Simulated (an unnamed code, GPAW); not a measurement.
# Energy-loss spectra of PbSeS (model structure) at finite momentum

What would EELS show for PbSeS (model structure) at finite q? The structure is a model built here, which may or may not match a known phase. The cell is first relaxed with the unnamed code.

Calculated with GPAW 26.7.0; DFT, RPBE, plane-wave PAW (GPAW data sets), scalar-relativistic, RPA, finite momentum transfer.

### 1. Set-up

The cell holds 3 atoms: 1 Pb, 1 Se and 1 S. Cell: a = 3.825 Å, b = 3.825 Å, c = 29.976 Å, α = 90.0°, β = 90.0°, γ = 120.0°. All Sn replaced by Pb in a single layer of SnSeS. Vacuum lies along c. The height across the vacuum is the one that the program set for its solve, not the one typed.

### 2. Relaxation

The structure was built or cut out here, so it is relaxed before any spectrum is computed.

This step: DFT, RPBE, plane-wave PAW, default files, scalar-relativistic, relaxation (unnamed code).

input.yaml

```yaml
crystal:
  lattice:
    - [3.8252831424, 5.8e-09, 0.0]
    - [-1.9126415762, 3.3127923751, 0.0]
    - [0.0, 0.0, 19.0352208]
  atoms:
    - { symbol: Pb, position: [0.3333333333, 0.6666666667, 0.49609936] }
    - { symbol: Se, position: [0.0, 0.0, 0.58110632] }
    - { symbol: S, position: [0.6666666667, 0.3333333333, 0.41889368] }
  periodic: [true, true, false]
kpoints:
  mp_grid: { grid: [7, 7, 1] }
scf:
  occupations: { method: fermi_dirac, width: 0.05 }
hamiltonian:
  xc: rpbe
output:
  forces: true
  stress: true
relax:
  f_tol: 0.02
  max_steps: 50
  cell: {}
```

Launch:

```
$ dft run input.yaml --threads 1 --pin off --max-ram 4096MiB --backend cpu --events-out ev --progress --plain --runs-dir out
```

Numbers of over 12 decimals in the logs are rounded to 6 here.

What it wrote:

```text
[...]
F+E_penalty+E_count = -18302.35381169 eV   max|allowed force component| = 1.406e-2 eV/Å   (the final SCF, on the basis selected at the relaxed cell)
  cell:  # Å, volume = 412.5763 Å³
    - [3.986608, 6.030797990454665e-9, 0]
    - [-1.993304, 3.452504, 0]
    - [0, 0, 29.975507]
  atoms:
    - { symbol: Pb, position: [0.333333, 0.666667, 0.314830] }
    - { symbol: Se, position: [7.60370195705516e-19, 1.0386850063358245e-18, 0.371288] }
    - { symbol: S, position: [0.666667, 0.333333, 0.263944] }
[key lines of the parts left out:]
SCF converged after 9 iterations
Free energy (F): -18302.353812 eV
Fermi energy:    -6.076069 eV
P = ½ c Tr σ = 0.0276 N/m
```

Wall time 33 s (1 thread of Arm Neoverse V2, shared host); peak memory 0.51 GiB.

With the open boundary the program solves in a cell lengthened to 30.0 Å along the normal; volumes below are of that cell.

The steps of the relaxation:

```csv
step,energy less that of the first step (eV),largest force component (eV/Å),volume (Å³)
1,0.0000,1.0974,379.86
2,-0.1285,0.5182,390.09
3,-0.2007,0.2101,405.89
4,-0.2075,0.0613,412.65
5,-0.2079,0.0141,412.58
6*,-0.2083,0.0141,412.58
```

Relaxation steps marked * repeat the geometry before them on a plane-wave basis chosen anew for their cell, so energy and pressure can jump there.

The run keeps the 6 symmetry operations that it works with, so distortions that break them were not tested.

```csv
cell as run,before,after,change
a (Å),3.825,3.987,+4.2 %
b (Å),3.825,3.987,+4.2 %
```

The atoms that moved most (Å, along periodic axes as changes of fractional coordinates times the final cell, across vacuum about the mean position):

```csv
atom,dx,dy,dz,length
Se2,0.000,0.000,0.068,0.068
S3,0.000,0.000,-0.062,0.062
Pb1,0.000,0.000,-0.006,0.006
```

The relaxed structure:

```cif
data_structure
_symmetry_space_group_name_H-M 'P 1'
_symmetry_Int_Tables_number 1
_cell_length_a 3.9866
_cell_length_b 3.9866
_cell_length_c 29.9755
_cell_angle_alpha 90.000
_cell_angle_beta 90.000
_cell_angle_gamma 120.000
_cell_volume 412.58
loop_
_atom_site_label
_atom_site_type_symbol
_atom_site_fract_x
_atom_site_fract_y
_atom_site_fract_z
_atom_site_occupancy
Pb1 Pb 0.33333 0.66667 0.31483 1
Se2 Se 0.00000 0.00000 0.37129 1
S3 S 0.66667 0.33333 0.26394 1
```

The relaxation ends with a largest force component of 0.014 eV/Å.

### 3. Ground state

The self-consistent density comes first; it also tells whether there is a gap, which decides the occupations and the need for a Drude term.

This step: DFT, RPBE, plane-wave PAW (GPAW data sets), scalar-relativistic, ground state (GPAW 26.7.0).

The cell differs from the one that the last finished run ended in (c 29.976 → 19.035 Å).

gs.py

```python
from ase import Atoms
from ase.dft.bandgap import bandgap
from gpaw import GPAW, PW, FermiDirac

atoms = Atoms(['Pb', 'Se', 'S'],
              cell=[[3.986608147783, 0.000000006002, 0.000000000000],
                    [-1.993304079090, 3.452503927913, 0.000000000000],
                    [0.000000000000, 0.000000000000, 19.035220800000]],
              scaled_positions=[[0.333333333333, 0.666666666667, 0.495612080300],
                                [0.000000000000, 0.000000000000, 0.584519686800],
                                [0.666666666667, 0.333333333333, 0.415480313200]],
              pbc=[True, True, False])
atoms.calc = GPAW(mode=PW(400), xc='RPBE', kpts={'size': (7, 7, 1), 'gamma': True},
                  occupations=FermiDirac(0.05), maxiter=150, txt='gs.txt')
print('energy (eV)', atoms.get_potential_energy())
print('Fermi level (eV)', atoms.calc.get_fermi_level())
print('valence electrons', atoms.calc.get_number_of_electrons())
print('gap (eV)', bandgap(atoms.calc, output=None)[0])
print('direct gap (eV)', bandgap(atoms.calc, direct=True, output=None)[0])
atoms.calc.write('gs.gpw')
```

Launch:

```
$ OMP_NUM_THREADS=1 python gs.py
```

What it wrote:

```text
__  _  _
 | _ |_)|_||  |
 |__||  | ||/\| - 26.7.0

Versions:
  Python: 3.12.14
  ASE:    3.29.0
  Numpy:  2.5.5
  Scipy:  1.18.1
  Libxc:  7.0.0

Input parameters:
  mode=PW(ecut=400.0),
  kpts=MonkhorstPack(size=(7, 7, 1), gamma=True),
  maxiter=150,
  occupations=Occupations(name='fermi-dirac', width=0.05, fixmagmom=False),
  xc=XC(name='RPBE')

Diagonalizing LCAO Hamiltonian
Converting LCAO to pw mode

       Se
[...]
|         15 |         1.834 |     0.000 |
|         16 |         1.834 |     0.000 |

Gap: 0.403 eV
Transition (v -> c):
  (s=0, k=0, n=12, [0.00, 0.00, 0.00]) -> (s=0, k=5, n=13, [0.43, 0.00, 0.00])
Direct/indirect transitions are different
Direct gap: 0.662 eV
Transition at: (s=0, k=5, n=12, [0.43, 0.00, 0.00])
vacuum-level: 3.303  # V

--- standard output ---
energy (eV) -10.371470
Fermi level (eV) -2.762213
valence electrons 26.0
gap (eV) 0.403083
direct gap (eV) 0.662433
[key lines of the parts left out:]
Converged in 11 steps
Free energy:     -10.372522
dipole moment: (-8.952016, -11.760255, 0.038800)  # |e|*Ang
```

Read-outs, printed or worked out from the files:

```
energy                 : -10.37 eV
Fermi energy           : -2.762 eV
gap on the k-mesh      : 0.4031 eV
direct gap on the mesh : 0.6624 eV
electrons              : 26
```

There is a gap, 0.40 eV on this mesh (points off the mesh can give less).

### 4. Bands for the response

At the fixed density, many empty bands are solved on the mesh of the response, since the spectrum sums over them.

This step: DFT, RPBE, plane-wave PAW (GPAW data sets), scalar-relativistic, bands at fixed density (GPAW 26.7.0).

nscf.py

```python
from ase.dft.bandgap import bandgap
from gpaw import GPAW, FermiDirac

calc = GPAW('gs.gpw').fixed_density(kpts={'size': (18, 18, 1), 'gamma': True}, nbands=60, convergence={'bands': 54},
                                    occupations=FermiDirac(0.001), txt='nscf.txt')
print('gap (eV)', bandgap(calc, output=None)[0])
print('direct gap (eV)', bandgap(calc, direct=True, output=None)[0])
print('top band over the Fermi level (eV)', min(calc.get_eigenvalues(kpt=k)[53] for k in range(len(calc.get_ibz_k_points()))) - calc.get_fermi_level())
calc.write('full.gpw', mode='all')
```

Launch:

```
$ OMP_NUM_THREADS=1 python nscf.py
```

What it wrote:

```text
Diagonalizing LCAO Hamiltonian
Converting LCAO to pw mode
convergence criteria:
- Maximum integral of absolute [eigenst]ate change: 4e-08 eV^2 / valence electron
maximum number of iterations: 150

SCF iterations
|iter     |      energy | eigst |  dens |
|iter:   1||             | +3.51 |       |
|iter:   2||             | +2.19 |       |
|iter:   3||             | +1.31 |       |
[...]
|iter:  14||             | -6.80 |       |
|iter:  15||             | -7.23 |       |
|iter:  16||             | -7.55c|       |
SCF steps: 16
  __  _  _
 | _ |_)|_||  |
 |__||  | ||/\| - 26.7.0

Versions:
  Python: 3.12.14
  ASE:    3.29.0
  Numpy:  2.5.5
  Scipy:  1.18.1
  Libxc:  7.0.0

Input parameters:
  mode=PW(ecut=400.0),
  convergence={'bands': 54},
  gpts=array([20, 20, 90]),
  kpts=MonkhorstPack(size=(18, 18, 1), gamma=True),
  maxiter=150,
  nbands=60,
  occupations=Occupations(name='fermi-dirac', width=0.001, fixmagmom=False),
  parallel={},
  xc=XC(name='RPBE')

--- standard output ---
gap (eV) 0.329356
direct gap (eV) 0.603300
top band over the Fermi level (eV) 18.383086
```

This step gave:

* gap on the k-mesh: 0.3294 eV
* direct gap on the mesh: 0.6033 eV

### 5. Loss at finite momentum

At finite momentum transfer the loss function −Im 1/ε shows plasmons and single-particle transitions.

This step: DFT, RPBE, plane-wave PAW (GPAW data sets), scalar-relativistic, RPA, finite momentum transfer (GPAW 26.7.0).

eels.py

```python
import numpy as np
from gpaw.response.df import DielectricFunction

df = DielectricFunction('full.gpw', frequencies={'type': 'nonlinear', 'domega0': 0.03, 'omega2': 8},
                        ecut=50,
                        eta=0.05,
                        nbands=54,
                        truncation='2D',
                        txt='df.txt')
for i, q_c in enumerate([[0.0000000000, 0.0555555556, 0.0000000000], [0.0000000000, 0.1111111111, 0.0000000000], [0.0000000000, 0.2222222222, 0.0000000000], [0.0000000000, 0.3333333333, 0.0000000000], [0.0000000000, 0.5000000000, 0.0000000000]]):
    df.get_eels_spectrum(xc='RPA', q_c=np.array(q_c), filename=f'eels_{i}.csv')
```

Launch:

```
$ OMP_NUM_THREADS=1 python eels.py
```

What it wrote:

```text
Using integrator: PointIntegrator
NonLinearFrequencyDescriptor(from 0.000 to 36.497 eV, 422 points)
Nonperiodic BCs:  [False False  True]
Using integrator: PointIntegrator
NonLinearFrequencyDescriptor(from 0.000 to 36.497 eV, 422 points)
Nonperiodic BCs:  [False False  True]

Calculating chi0 body with:
    Ground state adapter containing:
    Number of spins: 1
    Number of kpoints: 324
    Number of irreducible kpoints: 37
    Number of completely occupied states: 13
    Number of partially occupied states: 13

    Linear response parametrization:
    q_c: [0.0, 0.0555555556, 0.0]
    Number of frequency points: 422
    Planewave cutoff: 50.0
    Number of bands: 54
    Number of planewaves: 208
    Broadening (eta): 0.05

Integrating chi0 body.

Symmetries of q_c:
    Direct symmetries (Uq -> q): 2
    Indirect symmetries (TUq -> q): 0
In total 2 allowed symmetries.

171 groups of equivalent kpoints. 47.222222% reduction.

Integral kind: spectral function
```

Read-outs, printed or worked out from the files:

| Item | Value |
| --- | --- |
| centre of weight of the strongest loss peak in the window | 7.129 eV |

The loss function −Im 1/ε(q,E) has structure finer than the step of the table below, so its rows give means over 1 eV, whole bins alone (the curve runs from 0 to 18.3 eV). Peaks (eV: height): q = 0.10 Å⁻¹ 3.0: 0.646, 5.1: 1.02, 7.2: 3.00, 9.6: 1.42; q = 0.20 Å⁻¹ 7.4: 1.46, 10.0: 0.916; q = 0.40 Å⁻¹ 3.9: 0.149, 8.0: 0.600, 12.4: 0.509, 15.5: 0.554; q = 0.61 Å⁻¹ 7.2: 0.308, 8.3: 0.358, 12.8: 0.342, 16.9: 0.447; q = 0.91 Å⁻¹ 2.3: 0.0879, 9.5: 0.198, 11.8: 0.230, 17.5: 0.318.

The momentum lies along (0.00, 1.00, 0.00); shown as far as the bands summed reach, 18 eV; for a sheet the height is as the program scales it; sum at mesh points, not converged in k. Loss function −Im 1/ε(q,E) against energy loss; means over each step:

```csv
energy loss (eV),q = 0.10 Å⁻¹,q = 0.20 Å⁻¹,q = 0.40 Å⁻¹,q = 0.61 Å⁻¹,q = 0.91 Å⁻¹
1,0.0800,0.0304,0.00945,0.00669,0.00526
2,0.148,0.0679,0.0444,0.0380,0.0310
3,0.404,0.160,0.0587,0.0464,0.0363
4,0.312,0.151,0.105,0.0712,0.0333
5,0.702,0.252,0.0773,0.0614,0.0531
6,0.677,0.294,0.142,0.0759,0.0670
7,1.98,0.811,0.315,0.204,0.114
8,0.760,0.831,0.525,0.313,0.138
9,0.891,0.532,0.314,0.256,0.164
10,1.04,0.780,0.349,0.192,0.167
11,0.758,0.713,0.418,0.284,0.171
12,0.603,0.687,0.467,0.302,0.201
13,0.536,0.576,0.454,0.321,0.175
14,0.533,0.619,0.481,0.312,0.183
15,0.383,0.540,0.503,0.359,0.201
16,0.267,0.398,0.522,0.404,0.229
17,0.188,0.263,0.408,0.413,0.271
```

### 6. Outcome

```
centre of weight of the strongest loss peak in the window (loss at finite momentum, q = 0.10 per Å) : 7.13 eV
```

**Reading.** At q = 0.10 Å⁻¹ the loss function has distinct maxima near 5.1 eV, 7.2 eV, 9.2 eV and 9.6 eV. Heights and fine structure depend on the k-mesh and the broadening typed. Spin-orbit coupling is left out although heavy atoms are present. The window ends at 18 eV, and stronger loss can lie above it. Excitons are missing, and the RPBE gap shifts the onset of loss.

[Machine, clock and banner lines and Python warnings are left out of the logs.]

[Logs are printed without paths, hosts, clocks, repeated set-up lines and the standing remarks that a program may print on its own settings, such as how far it seeks lower states.]

[Hosts, paths, dates, database ids (printed as entryN), source tags and the programs' standing remarks are cut or masked in the printed files.]
